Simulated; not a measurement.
# V_N (+3) in a 64-atom cell of AlN (F-43m)

How does the lattice of AlN (F-43m) respond to V_N at charge +3, and which states lie at the filling edge? The model is a cell of 64 host atoms with 1 N taken out.

Calculated with an electronic-structure code; plane-wave PAW DFT, r2SCAN; relaxation and single points of a defect supercell at fixed charge in a uniform background.

## (1) Starting point

The cell holds 63 atoms: 32 Al and 31 N. Cell: a = 8.739 Å, b = 8.739 Å, c = 8.739 Å, α = 90.0°, β = 90.0°, γ = 90.0°. It derives from AlN (space group F-43m). Nearest the centre at fractional (0.375, 0.375, 0.375): Al11 at 1.89 Å, Al18 at 1.89 Å, Al56 at 1.89 Å, Al33 at 1.89 Å, N30 at 3.09 Å, N22 at 3.09 Å, N5 at 3.09 Å, N6 at 3.09 Å. The cell carries charge +3.

Structure file:

```xyz
63
Lattice="8.7389 0.0000 0.0000 0.0000 0.0000 -8.7389 0.0000 8.7389 0.0000" Properties=species:S:1:pos:R:3 pbc="T T T"
Al    0.0000    0.0000    0.0000
Al    0.0000    2.1847   -2.1847
Al    2.1847    2.1847    0.0000
Al    2.1847    0.0000   -2.1847
N     1.0924    3.2771   -1.0924
N     1.0924    1.0924   -3.2771
N     3.2771    1.0924   -1.0924
Al    0.0000    4.3695    0.0000
Al    0.0000    6.5542   -2.1847
Al    2.1847    6.5542    0.0000
Al    2.1847    4.3695   -2.1847
N     1.0924    7.6466   -1.0924
N     1.0924    5.4618   -3.2771
N     3.2771    5.4618   -1.0924
N     3.2771    7.6466   -3.2771
Al    0.0000    0.0000   -4.3695
Al    0.0000    2.1847   -6.5542
Al    2.1847    2.1847   -4.3695
Al    2.1847    0.0000   -6.5542
N     1.0924    3.2771   -5.4618
N     1.0924    1.0924   -7.6466
N     3.2771    1.0924   -5.4618
N     3.2771    3.2771   -7.6466
Al    0.0000    4.3695   -4.3695
Al    0.0000    6.5542   -6.5542
Al    2.1847    6.5542   -4.3695
Al    2.1847    4.3695   -6.5542
N     1.0924    7.6466   -5.4618
N     1.0924    5.4618   -7.6466
N     3.2771    5.4618   -5.4618
N     3.2771    7.6466   -7.6466
Al    4.3695    0.0000    0.0000
Al    4.3695    2.1847   -2.1847
Al    6.5542    2.1847    0.0000
Al    6.5542    0.0000   -2.1847
N     5.4618    3.2771   -1.0924
N     5.4618    1.0924   -3.2771
N     7.6466    1.0924   -1.0924
N     7.6466    3.2771   -3.2771
Al    4.3695    4.3695    0.0000
Al    4.3695    6.5542   -2.1847
Al    6.5542    6.5542    0.0000
Al    6.5542    4.3695   -2.1847
N     5.4618    7.6466   -1.0924
N     5.4618    5.4618   -3.2771
N     7.6466    5.4618   -1.0924
N     7.6466    7.6466   -3.2771
Al    4.3695    0.0000   -4.3695
Al    4.3695    2.1847   -6.5542
Al    6.5542    2.1847   -4.3695
Al    6.5542    0.0000   -6.5542
N     5.4618    3.2771   -5.4618
N     5.4618    1.0924   -7.6466
N     7.6466    1.0924   -5.4618
N     7.6466    3.2771   -7.6466
Al    4.3695    4.3695   -4.3695
Al    4.3695    6.5542   -6.5542
Al    6.5542    6.5542   -4.3695
Al    6.5542    4.3695   -6.5542
N     5.4618    7.6466   -5.4618
N     5.4618    5.4618   -7.6466
N     7.6466    5.4618   -5.4618
N     7.6466    7.6466   -7.6466
```

The host's dielectric constants go in as inputs: 4.64 for the electrons alone, 8.51 with the ions, computed on the host (DFPT, PBEsol, on the r2SCAN cell), and a cell off the functional's own equilibrium shifts the ionic part.

The cell's shortest repeat is 8.7 Å.

## (2) Relaxation, r2SCAN

Each atom starts 0.05 Å or so off its site in a random direction: a symmetric start keeps its symmetry, and would miss off-centre moves and Jahn–Teller distortions. Forces are taken at one point at (¼, ¼, ¼). The cell holds 3 electrons fewer than the neutral one, with a uniform background that keeps it neutral on the whole.

A first try with fixed occupations did not converge (80 cycles in all, 40 s). This run has a Fermi–Dirac width of 0.01 eV.

qp3.relax_smeared/input.yaml

```yaml
crystal:
  lattice:
    - [8.73891982, 0.0, 0.0]
    - [0.0, 0.0, -8.73891982]
    - [0.0, 8.73891982, 0.0]
  atoms:
    - { symbol: Al, position: [0.0, 0.0, 0.0] }
    - { symbol: Al, position: [0.0, 0.25, 0.25] }
    - { symbol: Al, position: [0.25, 0.0, 0.25] }
    - { symbol: Al, position: [0.25, 0.25, 0.0] }
    - { symbol: "N", position: [0.125, 0.125, 0.375] }
    - { symbol: "N", position: [0.125, 0.375, 0.125] }
    - { symbol: "N", position: [0.375, 0.125, 0.125] }
    - { symbol: Al, position: [0.0, 0.0, 0.5] }
    - { symbol: Al, position: [0.0, 0.25, 0.75] }
    - { symbol: Al, position: [0.25, 0.0, 0.75] }
    - { symbol: Al, position: [0.25, 0.25, 0.5] }
    - { symbol: "N", position: [0.125, 0.125, 0.875] }
    - { symbol: "N", position: [0.125, 0.375, 0.625] }
    - { symbol: "N", position: [0.375, 0.125, 0.625] }
    - { symbol: "N", position: [0.375, 0.375, 0.875] }
    - { symbol: Al, position: [0.0, 0.5, 0.0] }
    - { symbol: Al, position: [0.0, 0.75, 0.25] }
    - { symbol: Al, position: [0.25, 0.5, 0.25] }
    - { symbol: Al, position: [0.25, 0.75, 0.0] }
    - { symbol: "N", position: [0.125, 0.625, 0.375] }
    - { symbol: "N", position: [0.125, 0.875, 0.125] }
    - { symbol: "N", position: [0.375, 0.625, 0.125] }
    - { symbol: "N", position: [0.375, 0.875, 0.375] }
    - { symbol: Al, position: [0.0, 0.5, 0.5] }
    - { symbol: Al, position: [0.0, 0.75, 0.75] }
    - { symbol: Al, position: [0.25, 0.5, 0.75] }
    - { symbol: Al, position: [0.25, 0.75, 0.5] }
    - { symbol: "N", position: [0.125, 0.625, 0.875] }
    - { symbol: "N", position: [0.125, 0.875, 0.625] }
    - { symbol: "N", position: [0.375, 0.625, 0.625] }
    - { symbol: "N", position: [0.375, 0.875, 0.875] }
    - { symbol: Al, position: [0.5, 0.0, 0.0] }
    - { symbol: Al, position: [0.5, 0.25, 0.25] }
    - { symbol: Al, position: [0.75, 0.0, 0.25] }
    - { symbol: Al, position: [0.75, 0.25, 0.0] }
    - { symbol: "N", position: [0.625, 0.125, 0.375] }
    - { symbol: "N", position: [0.625, 0.375, 0.125] }
    - { symbol: "N", position: [0.875, 0.125, 0.125] }
    - { symbol: "N", position: [0.875, 0.375, 0.375] }
    - { symbol: Al, position: [0.5, 0.0, 0.5] }
    - { symbol: Al, position: [0.5, 0.25, 0.75] }
    - { symbol: Al, position: [0.75, 0.0, 0.75] }
    - { symbol: Al, position: [0.75, 0.25, 0.5] }
    - { symbol: "N", position: [0.625, 0.125, 0.875] }
    - { symbol: "N", position: [0.625, 0.375, 0.625] }
    - { symbol: "N", position: [0.875, 0.125, 0.625] }
    - { symbol: "N", position: [0.875, 0.375, 0.875] }
    - { symbol: Al, position: [0.5, 0.5, 0.0] }
    - { symbol: Al, position: [0.5, 0.75, 0.25] }
    - { symbol: Al, position: [0.75, 0.5, 0.25] }
    - { symbol: Al, position: [0.75, 0.75, 0.0] }
    - { symbol: "N", position: [0.625, 0.625, 0.375] }
    - { symbol: "N", position: [0.625, 0.875, 0.125] }
    - { symbol: "N", position: [0.875, 0.625, 0.125] }
    - { symbol: "N", position: [0.875, 0.875, 0.375] }
    - { symbol: Al, position: [0.5, 0.5, 0.5] }
    - { symbol: Al, position: [0.5, 0.75, 0.75] }
    - { symbol: Al, position: [0.75, 0.5, 0.75] }
    - { symbol: Al, position: [0.75, 0.75, 0.5] }
    - { symbol: "N", position: [0.625, 0.625, 0.875] }
    - { symbol: "N", position: [0.625, 0.875, 0.625] }
    - { symbol: "N", position: [0.875, 0.625, 0.625] }
    - { symbol: "N", position: [0.875, 0.875, 0.875] }
  host:
    repeats: [2, 2, 2]
    atoms:
      - { symbol: Al, position: [0.0, 0.0, 0.0] }
      - { symbol: Al, position: [0.0, 0.5, 0.5] }
      # ... 6 more atoms of the perfect host
total_charge: 3
basis:
  ecutwfc: 500
  xc_grid: 2
hamiltonian:
  xc: r2scan
  pseudopotentials: { kind: paw, paw: { folder: soft_1 } }
kpoints:
  mp_grid: { grid: [1, 1, 1], shift: [0.25, 0.25, 0.25] }
scf:
  occupations: { method: fermi_dirac, width: 0.01 }
  max_iter: 80
output:
  forces: true
  charged_corrections:
    epsilon: 4.64
    static_epsilon: 8.51
    defect_position: [0.375, 0.375, 0.375]
relax:
  f_tol: 0.02
  max_steps: 80
  random_displacement: { amplitude: 0.05, seed: 5786 }
checkpoint:
  write: "../qp3.relax_smeared.run"
  compress: false
  write_wavefunctions: true
  write_every: 100000
```

On the command line:

```sh
dft run input.yaml --threads 4 --pin off --max-ram 7536MiB --backend cpu --events-out ev --progress --plain --runs-dir out
```

Numbers of over 12 decimals in the logs are rounded to 6 here.

Output:

```text
[... repeated set-up lines and file paths are left out, and long positions are rounded to six places ...]
Engine: dft, aarch64-unknown-linux-gnu
Pseudopotentials: kind: paw
Pseudopotential: Al, paw, valence charge 3, recommended cutoff 500 eV (meta_gga), soft_1/Al.paw
Pseudopotential: N, paw, valence charge 5, recommended cutoff 500 eV (meta_gga), soft_1/N.paw
Functional definition: r2SCAN
  parameter k0 = 0.174
  parameter k1 = 0.065
  parameter a1 = 4.9479
  exchange = r2scan_x(k0 = k0, k1 = k1, a1 = a1)
  correlation = r2scan_c
Crystal: 63 atoms, lattice volume = 667.380 Å³
Basis set: ecut = 500 eV, 16879 PW (Γ), exchange–correlation on 128×128×128 points (8 copies of the dense FFT grid, shifted against one another)
Bands: 187, of which v1, the nominal top of the filled ones, is band 124 counted from 1 (123 counted from 0)
Symmetry: 1 space group operations
k-points: 1
Non-local potential: Al, projectors of the file, l = 0: 2, l = 1: 2, l = 2: 1
Non-local potential: N, projectors of the file, l = 0: 2, l = 1: 2, l = 2: 1
PAW form: soft (Blöchl's): semilocal exchange-correlation on the pseudo side does not see the compensation charge
PAW frozen core: Al, regenerated for the run's functional (the file was generated under x = pbe(κ = 0.804, μ = 0.219515), c = pbe(β = 0.066725))
PAW frozen core: N, regenerated for the run's functional (the file was generated under x = pbe(κ = 0.804, μ = 0.219515), c = pbe(β = 0.066725))
PAW one-centre angular grid: Al, 302 points (default); XC on 160 Gauss nodes
PAW one-centre angular grid: N, 302 points (default); XC on 160 Gauss nodes
Initial density: superposition of atomic densities (chi_scale 0.1, normalization cell, long waves kept (reshape's long-wave potential 0.21 eV rms))
Initial wavefunctions: pseudopotential atomic-orbital guess
Functional: x = r2scan, c = r2scan; τ floored in thin density (d = 2e-4 eV/Å³)
SCF iter   1: F=—  HF=-29384.803173 eV  |F-HF|=—  |Δ(HF+E_count)|=         —  Δρ=1.47e-1  dr2=1.94e2  dr2_τ=1.86e1  ethr=3.10e-3  ⟨swp⟩=6.0  Hψ=811  notcnv=0  defer=25
preconditioner: auto → Resta (q_TF=auto, 2.313 Å⁻¹)  ε∞=3.2  [insulator: Δε(μ)=2.387 eV  Ē_g=15.101 eV  σ=0.010 eV  W_gap=1.00  n_scr=146 (ndim 8)  ℏωp=22.6 eV  f_vac=0.000  D(μ)=0.00/eV (n_scr^D=0)  ε∞_Penn≈3.2]
SCF iter   2: F=—  HF=-29337.658920 eV  |F-HF|=—  |Δ(HF+E_count)|=    4.71e1  Δρ=4.98e-2  dr2=1.35e1  dr2_τ=4.80e0  ethr=3.10e-3  ⟨swp⟩=3.0  Hψ=392  notcnv=0  defer=56
SCF iter   3: F=—  HF=-29340.236219 eV  |F-HF|=—  |Δ(HF+E_count)|=    2.58e0  Δρ=3.11e-2  dr2=5.34e0  dr2_τ=3.79e-1  ethr=3.10e-3  ⟨swp⟩=3.0  Hψ=316  notcnv=0  defer=56
SCF iter   4: F=—  HF=-29340.828209 eV  |F-HF|=—  |Δ(HF+E_count)|=   5.92e-1  Δρ=2.27e-2  dr2=4.81e0  dr2_τ=4.26e-1  ethr=2.15e-3  ⟨swp⟩=2.0  Hψ=235  notcnv=0  defer=56
SCF iter   5: F=—  HF=-29340.533201 eV  |F-HF|=—  |Δ(HF+E_count)|=   2.95e-1  Δρ=1.06e-2  dr2=2.50e0  dr2_τ=2.00e-2  ethr=1.94e-3  ⟨swp⟩=2.0  Hψ=221  notcnv=0  defer=56
SCF iter   6: F=—  HF=-29340.433593 eV  |F-HF|=—  |Δ(HF+E_count)|=   9.96e-2  Δρ=6.38e-3  dr2=4.82e-1  dr2_τ=2.25e-2  ethr=1.01e-3  ⟨swp⟩=2.0  Hψ=136  notcnv=0  defer=56
SCF iter   7: F=—  HF=-29340.388920 eV  |F-HF|=—  |Δ(HF+E_count)|=   4.47e-2  Δρ=3.64e-3  dr2=1.69e-1  dr2_τ=5.82e-3  ethr=1.94e-4  ⟨swp⟩=3.0  Hψ=205  notcnv=0  defer=56
SCF iter   8: F=—  HF=-29340.380984 eV  |F-HF|=—  |Δ(HF+E_count)|=   7.94e-3  Δρ=1.34e-3  dr2=1.70e-2  dr2_τ=1.48e-3  ethr=6.82e-5  ⟨swp⟩=1.0  Hψ=216  notcnv=0  defer=56
SCF iter   9: F=—  HF=-29340.380357 eV  |F-HF|=—  |Δ(HF+E_count)|=   6.27e-4  Δρ=1.15e-3  dr2=1.63e-2  dr2_τ=8.51e-4  ethr=6.85e-6  ⟨swp⟩=2.0  Hψ=233  notcnv=0  defer=56
SCF iter  10: F=—  HF=-29340.379616 eV  |F-HF|=—  |Δ(HF+E_count)|=   7.41e-4  Δρ=5.28e-4  dr2=3.00e-3  dr2_τ=1.79e-4  ethr=6.56e-6  ⟨swp⟩=1.0  Hψ=131  notcnv=0  defer=56
SCF iter  11: F=—  HF=-29340.379867 eV  |F-HF|=—  |Δ(HF+E_count)|=   2.51e-4  Δρ=1.74e-4  dr2=2.51e-4  dr2_τ=2.01e-5  ethr=1.21e-6  ⟨swp⟩=1.0  Hψ=131  notcnv=0  defer=56
SCF iter  12: F=—  HF=-29340.379870 eV  |F-HF|=—  |Δ(HF+E_count)|=   3.14e-6  Δρ=1.59e-4  dr2=2.66e-4  dr2_τ=1.64e-5  ethr=1.01e-7  ⟨swp⟩=2.0  Hψ=187  notcnv=0  defer=56
SCF iter  13: F=—  HF=-29340.379858 eV  |F-HF|=—  |Δ(HF+E_count)|=   1.21e-5  Δρ=5.45e-5  dr2=2.86e-5  dr2_τ=1.46e-6  ethr=1.01e-7  ⟨swp⟩=1.0  Hψ=131  notcnv=0  defer=56
SCF iter  14: F=-29340.379855 eV  HF=-29340.379859 eV  |F-HF|=3.56e-6  |Δ(HF+E_count)|=   1.13e-6  Δρ=2.43e-5  dr2=5.86e-6  dr2_τ=3.78e-7  ethr=4.03e-9  ⟨swp⟩=3.0  Hψ=438  notcnv=0
SCF 1 converged in 14 iterations: F = -29340.379855 eV  dr2 = 5.86e-6
  greatest PAW one-centre occupation: 0.802 electrons in one spin orbital (limit 2), on the N atom at site 21 (counted from 0), in its partial waves of l = 0
relax step   1: F+E_penalty+E_count = -29340.37985512 eV  Δ(F+E_penalty+E_count) = +0.000e0 eV  max|allowed force component| = 1.842e0 eV/Å  Δτ_max = 0.0000 Å  (14 SCF iters, dr2 threshold 1.00e-5 eV, accepted)
[... the SCF cycles and remarks between the steps are left out from here to the last step ...]
relax step   2: F+E_penalty+E_count = -29342.48664366 eV  Δ(F+E_penalty+E_count) = -2.107e0 eV  max|allowed force component| = 1.902e0 eV/Å  Δτ_max = 0.1440 Å  (7 SCF iters, dr2 threshold 1.00e-4 eV, accepted)
relax step   3: F+E_penalty+E_count = -29344.55634471 eV  Δ(F+E_penalty+E_count) = -2.070e0 eV  max|allowed force component| = 6.640e-1 eV/Å  Δτ_max = 0.1953 Å  (6 SCF iters, dr2 threshold 1.00e-4 eV, accepted)
relax step   4: F+E_penalty+E_count = -29344.86029607 eV  Δ(F+E_penalty+E_count) = -3.040e-1 eV  max|allowed force component| = 3.423e-1 eV/Å  Δτ_max = 0.1142 Å  (5 SCF iters, dr2 threshold 5.37e-5 eV, accepted)
relax step   5: F+E_penalty+E_count = -29344.91896117 eV  Δ(F+E_penalty+E_count) = -5.867e-2 eV  max|allowed force component| = 1.059e-1 eV/Å  Δτ_max = 0.0216 Å  (5 SCF iters, dr2 threshold 1.43e-5 eV, accepted)
relax step   6: F+E_penalty+E_count = -29344.92275843 eV  Δ(F+E_penalty+E_count) = -3.797e-3 eV  max|allowed force component| = 1.708e-2 eV/Å  Δτ_max = 0.0069 Å  (5 SCF iters, dr2 threshold 1.07e-6 eV, accepted)
iter 1 solved again at ethr=2.42e-10 eV; its pass at ethr=3.10e-3 eV (dr2=6.00e-7 eV) is discarded
SCF iter   1: F=—  HF=-29344.922759 eV  |F-HF|=—  |Δ(HF+E_count)|=         —  Δρ=9.44e-6  dr2=5.99e-7  dr2_τ=9.57e-8  ethr=2.42e-10  ⟨swp⟩=1.0  Hψ=523  notcnv=0  defer=56
SCF iter   2: F=-29344.922759 eV  HF=-29344.922759 eV  |F-HF|=1.87e-8  |Δ(HF+E_count)|=   9.38e-8  Δρ=2.38e-6  dr2=4.60e-8  dr2_τ=1.74e-8  ethr=4.03e-11  ⟨swp⟩=2.0  Hψ=517  notcnv=0
SCF 7 converged in 2 iterations: F = -29344.922759 eV  dr2 = 4.60e-8
relax step   7: F+E_penalty+E_count = -29344.92275873 eV  Δ(F+E_penalty+E_count) = -2.968e-7 eV  max|allowed force component| = 1.711e-2 eV/Å  Δτ_max = 0.0000 Å  (2 SCF iters, accepted)
NSCF: frozen V_eff on 1 k-points
the band table was solved once a step of the walk had ended and its energy, with any forces and stress, was formed, with the checks that follow a solve (989 applications of the Hamiltonian). They found nothing against the state; [...]
iter 1 solved again at ethr=1.86e-11 eV; its pass at ethr=3.10e-3 eV (dr2=4.62e-8 eV) is discarded
SCF iter   1: F=—  HF=-29344.922759 eV  |F-HF|=—  |Δ(HF+E_count)|=         —  Δρ=2.38e-6  dr2=4.60e-8  dr2_τ=1.75e-8  ethr=1.86e-11  ⟨swp⟩=1.0  Hψ=523  notcnv=0
SCF iter   2: F=-29344.922759 eV  HF=-29344.922759 eV  |F-HF|=8.67e-9  |Δ(HF+E_count)|=   1.61e-8  Δρ=1.50e-6  dr2=1.95e-8  dr2_τ=3.95e-10  ethr=1.85e-11  ⟨swp⟩=3.0  Hψ=391  notcnv=0
SCF 8 converged in 2 iterations: F = -29344.922759 eV  dr2 = 1.95e-8
NSCF: frozen V_eff on 1 k-points
the band table was solved once a step of the walk had ended and its energy, with any forces and stress, was formed, with the checks that follow a solve (743 applications of the Hamiltonian). They found nothing against the state; [...]
SCF converged after 2 iterations
Free energy (F): -29344.922759 eV
Harris-Foulkes:  -29344.922759 eV  (|F-HF|=8.67e-9)
Internal energy: -29344.922759 eV  (E = F + TS)
E sigma→0 (E₀):  -29344.922759 eV
Fermi energy:    7.622886 eV
--- Per-component energies (eV) ---
  E_band       = 316.625773
  E_kinetic    = 4874.695153
  E_local      = -6961.232929  (includes V_loc(G=0)·N_el)
  E_nonlocal   = 1359.993620
  E_hartree    = 2629.053296
  E_xc         = -2991.562329
  E_vxc        = -3645.394913  (∫ρ·V_xc dr)
  E_paw        = -19227.591709  (= ΣΔE_a)
  E_vpaw       = -763.930700  (= ΣTr[D̂ρ^β])
  E_aug_tail   = -0.000240  (compensation charges beyond the density's cutoff)
  E_vtau       = 194.388100  (kinetic-family band-sum trace: ∫τ·v_τ [+ j·A + Jᵃ·Aᵃ] dr)
  E_ewald      = -9025.437652
  E_core_change = -2.839968  (= ΣΔE_core)
  E_smearing   = -0.000000  (= −TS)
  E_closure    = 0.000000  (closes the sum)
  E_deformation_potential = 51.101149  (in the stress; not in F)
  Σ components = -29344.922759   (vs F -29344.922759, Δ=0.00e0)
--- Forces (eV/Å), atoms counted from 1 ---
  atom   1  Al     0.01143487     0.00033439    -0.00702503
  atom   2  Al     0.00254833    -0.00590765     0.00293491
  [... 2 atoms left out ...]
  atom   5  N      0.00040868     0.00709129     0.00079548
  atom   6  N     -0.00574657    -0.00017325    -0.00361063
  [... 4 atoms left out ...]
  atom  11  Al     0.01185830    -0.00892585    -0.00654076
  [... 1 atom left out ...]
  atom  13  N     -0.00396905    -0.00038065    -0.00738527
  atom  14  N     -0.01708887    -0.00609395     0.00348207
  [... 3 atoms left out ...]
  atom  18  Al     0.00143781     0.00276224     0.00222848
  [... 3 atoms left out ...]
  atom  22  N     -0.00113942    -0.00186276    -0.00463058
  [... 7 atoms left out ...]
  atom  30  N     -0.00279832    -0.00463416    -0.00195628
  [... 2 atoms left out ...]
  atom  33  Al    -0.00519705     0.01087909    -0.01438680
  [... 22 atoms left out ...]
  atom  56  Al     0.00384570     0.00319671     0.00580247
  [... 7 atoms left out ...]
  max |Σ_I F_I| component: 2.78e-3 eV/Å
--- Charged-cell corrections in eV (Makov–Payne, q = +3.000 e, ε = 8.510) ---
  F (periodic)     = -29344.922759  (uncorrected; the corrections below are reported, never added to it)
  E_corr1          = +2.472190  (monopole, q²α_M/2εL)
  F Makov-Payne    = -29342.450569  (F + E_corr1; no measured alignment; for a localised charge, not one spread in a band: unchecked)
  no potential alignment in this run, which stands beside a crystal: run the host's input off dft write-host-input, and read the two finished runs by dft place-levels (neither reads a slab, a wire or a sheet, whose cell leaves a vacuum)
--- Band table (eV) ---
  k-point 0: bands = ["-8.9257", "-8.4298", "-8.4291", "-8.3139", [... 179 left out ...] "17.9868", "18.1789", "18.1793", "18.2627"]
--- Relaxed structure (7 steps of the walk, 7 accepted, 0 SCFs on fresh bases) ---
  F+E_penalty+E_count = -29344.92275873 eV   max|allowed force component| = 1.711e-2 eV/Å
  atoms:
    - { symbol: Al, position: [-0.000454, -0.000206, -0.000449] }
    - { symbol: Al, position: [-0.001977, 0.250558, 0.250294] }
    [... 2 atoms left out ...]
    - { symbol: N, position: [0.124349, 0.124564, 0.373600] }
    - { symbol: N, position: [0.124412, 0.373813, 0.124273] }
    [... 4 atoms left out ...]
    - { symbol: Al, position: [0.223249, 0.223360, 0.526805] }
    [... 1 atom left out ...]
    - { symbol: N, position: [0.124376, 0.376248, 0.625430] }
    - { symbol: N, position: [0.376211, 0.124571, 0.625520] }
    [... 3 atoms left out ...]
    - { symbol: Al, position: [0.223329, 0.526906, 0.223194] }
    [... 3 atoms left out ...]
    - { symbol: N, position: [0.376129, 0.625695, 0.124321] }
    [... 7 atoms left out ...]
    - { symbol: N, position: [0.373823, 0.625584, 0.625365] }
    [... 2 atoms left out ...]
    - { symbol: Al, position: [0.526812, 0.223363, 0.223062] }
    [... 22 atoms left out ...]
    - { symbol: Al, position: [0.526867, 0.527023, 0.526805] }
    [... 7 atoms left out ...]
```

It took 59 s on 4 threads of Arm Neoverse V2, shared host; peak memory 1.3 GiB; 3.7 min of CPU time.

Step by step:

| step | energy less that of the first step (eV) | largest force component (eV/Å) |
| --- | --- | --- |
| 1 | 0.0000 | 1.8422 |
| 2 | -2.1068 | 1.9022 |
| 3 | -4.1765 | 0.6640 |
| 4 | -4.4804 | 0.3423 |
| 5 | -4.5391 | 0.1059 |
| 6 | -4.5429 | 0.0171 |
| 7 | -4.5429 | 0.0171 |

The atoms that moved most (Å, from the sites as typed, ahead of the random displacement):

| atom | dx | dy | dz | length |
| --- | --- | --- | --- | --- |
| Al56 | 0.235 | 0.235 | -0.235 | 0.407 |
| Al33 | 0.234 | -0.235 | 0.234 | 0.406 |
| Al11 | -0.234 | 0.235 | 0.234 | 0.406 |
| Al18 | -0.233 | -0.234 | -0.234 | 0.404 |
| Al59 | 0.031 | 0.015 | -0.031 | 0.046 |
| Al57 | 0.015 | 0.031 | -0.031 | 0.046 |
| Al58 | 0.031 | 0.030 | -0.015 | 0.046 |
| Al16 | -0.030 | -0.030 | -0.014 | 0.044 |

The largest force component ends at 0.0171 eV/Å, within the tolerance of 0.02 eV/Å. The energy fell by 4.54 eV, counted from the randomly displaced start.

The atoms nearest to the centre after the run:

| atom | distance (Å) |
| --- | --- |
| Al11 | 2.297 |
| Al18 | 2.298 |
| Al33 | 2.298 |
| Al56 | 2.299 |
| N36 | 3.095 |
| N45 | 3.095 |
| N14 | 3.096 |
| N30 | 3.096 |
| N13 | 3.096 |
| N52 | 3.096 |
| N5 | 3.096 |
| N7 | 3.097 |
| N37 | 3.097 |
| N20 | 3.098 |
| N6 | 3.098 |
| N22 | 3.098 |

(Part 1 of 2 ends here.)

[Logs are printed without paths, hosts, clocks, repeated set-up lines and the standing remarks that a program may print on its own settings, such as how far it seeks lower states.]

[Hosts, paths, dates, database ids (printed as entryN), source tags and the programs' standing remarks are cut or masked in the printed files.]

[A defect's name tells the site on which it was built; relaxed atoms can leave that site.]

[For some hosts the program warned that the k-mesh of the response run may be too coarse for force constants and the static dielectric constant; such warnings are not shown here.]
